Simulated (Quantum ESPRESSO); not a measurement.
Consider ZrB2 (P6/mmm), space group P6/mmm.

It takes space group P6/mmm (No. 191, hexagonal). Conventional cell: a = 3.172 Å, b = 3.172 Å, c = 3.540 Å, α = 90.00°, β = 90.00°, γ = 120.00°. Zr has 12 B at 2.55 Å nearest. Nearest to B lie 3 B at 1.83 Å and 6 Zr at 2.55 Å. Farther neighbours are not listed.

```xyz
3
Lattice="3.1723 0.0000 0.0000 -1.5861 2.7473 0.0000 0.0000 0.0000 3.5402" Properties=species:S:1:pos:R:3 pbc="T T T"
Zr    0.0000    0.0000    0.0000
B     0.0000    1.8315    1.7701
B     1.5861    0.9158    1.7701
```

Computed with Quantum ESPRESSO 7.5: DFT PBE, scalar-relativistic, plane waves, PseudoDojo 0.4.1 norm-conserving pseudopotentials. Settings: cutoff 1034 eV, cold occupations, smearing width 0.2721 eV, n Wannier 14, projections Zr: s;d, B: s;p, frozen window top 2.5 eV over the Fermi level, coarse k mesh 9×9×6, 3×3×2 q-mesh, 9×9×6 k-mesh. The q mesh of ph.x (3×3×2), the k mesh and smearing of the ground state (9×9×6) and EPW's coarse k mesh (9×9×6) were not varied. Only scattering by harmonic phonons counts; impurities, grain boundaries and thermal expansion are left out.

Q: Give the phonon branches at this level of theory.

With 3 atoms in the cell there are 9 branches, three of them acoustic and zero at Γ. The masses differ by a factor of 8.4 (Zr against B): the 6 top branches, three for each B, split off, and on this path no mode lies between 279 and 403 cm⁻¹. On this path the spectrum ends at 771 cm⁻¹ (at A). No branch goes imaginary on this path.

Phonon branches along the path, in cm⁻¹:

```tsv
point	branch 1	branch 2	branch 3	branch 4	branch 5	branch 6	branch 7	branch 8	branch 9
Γ	0	0	0	447	447	467	530	762	762
halfway	166	168	229	468	491	531	539	724	766
M	222	230	279	514	522	543	675	682	724
0.60 of the way	237	240	272	528	542	566	650	689	721
K	241	259	259	537	537	628	641	641	732
0.45 of the way	197	198	251	496	502	542	566	721	751
Γ	0	0	0	447	447	467	530	762	762
0.43 of the way	121	121	152	433	433	478	566	766	766
A	209	209	241	403	403	495	618	771	771
halfway	223	228	229	462	515	523	609	739	760
L	224	243	250	511	540	586	655	708	714
```

The phonon branches as a text plot (rows in cm⁻¹):

```
    755 |***********              ****************************
    723 |    ****   ******************                     ******
    691 |        ******* *     *
    658 |           * ****** **                                **
    626 |         **        *****                  *******    *
    594 |        *        ** **  *              ***       *******
    562 |       *        *     *  **         ***           **
    530 |************************************             *******
    498 |    *********           *****          **********   ****
    466 |********                   ************        * ***
    434 |**                              ********     ****
    401 |                                        *******
    369 |
    337 |
    305 |
    273 |        *****************
    241 |      **   ************* ***              **************
    209 |    **  *******         *** *           ****************
    177 |   *  **                   * **        ***
    145 |    **                      *        ***
    112 |  **                         ***    ***
     80 |  *                            *    *
     48 | *                              *  *
     16 |*                                **
         Γ           M      K             Γ         A           L
```

Measured cost of this study's runs, whether or not they are used above (PBE, ZrB2, 3 atoms, cutoff 1034 eV), all on 8 MPI ranks of Arm Neoverse V2, shared host:

| program | run | k-mesh | q-mesh | fine q-mesh | dense mesh | wall time |
| --- | --- | --- | --- | --- | --- | --- |
| Quantum ESPRESSO's pw.x | cell relaxation | 9×9×6 | – | – | – | 15 s |
| Quantum ESPRESSO's pw.x | SCF | 9×9×6 | – | – | – | 4.3 s |
| Quantum ESPRESSO's ph.x | phonons by linear response | 9×9×6 | 3×3×2 | – | – | 9.7 min |
| Quantum ESPRESSO's pw.x | bands at fixed density | – | – | – | – | 9.7 s |
| Quantum ESPRESSO's pw.x | states at fixed density | 9×9×6 | – | – | – | 100 s |
| Quantum ESPRESSO's epw.x | Wannier functions and couplings on the coarse meshes | 9×9×6 | 3×3×2 | – | – | 12 min |
| Quantum ESPRESSO's epw.x | Eliashberg function and coupling | 9×9×6 | 3×3×2 | 8×8×6 | 16×16×12 | 81 s |
| Quantum ESPRESSO's epw.x | resistivity from the Boltzmann equation | 9×9×6 | 3×3×2 | 10×10×7 | 20×20×14 | 99 s |
| Quantum ESPRESSO's epw.x | resistivity from the Boltzmann equation | 9×9×6 | 3×3×2 | 13×13×10 | 26×26×20 | 4.7 min |
| Quantum ESPRESSO's epw.x | Eliashberg function and coupling | 9×9×6 | 3×3×2 | 13×13×10 | 26×26×20 | 5.4 min |
| Quantum ESPRESSO's epw.x | resistivity from the Boltzmann equation | 9×9×6 | 3×3×2 | 16×16×12 | 32×32×24 | 10 min |
| Quantum ESPRESSO's epw.x | Eliashberg function and coupling | 9×9×6 | 3×3×2 | 16×16×12 | 32×32×24 | 11 min |

Each time is that of one step. Some steps read the files of earlier runs, which need not all be listed here.

[The logs of pw.x and epw.x are selected lines.]

[Logs are printed without paths, hosts, clocks, repeated set-up lines and the standing remarks that a program may print on its own settings, such as how far it seeks lower states.]

[Hosts, paths, dates, database ids (printed as entryN), source tags and the programs' standing remarks are cut or masked in the printed files.]
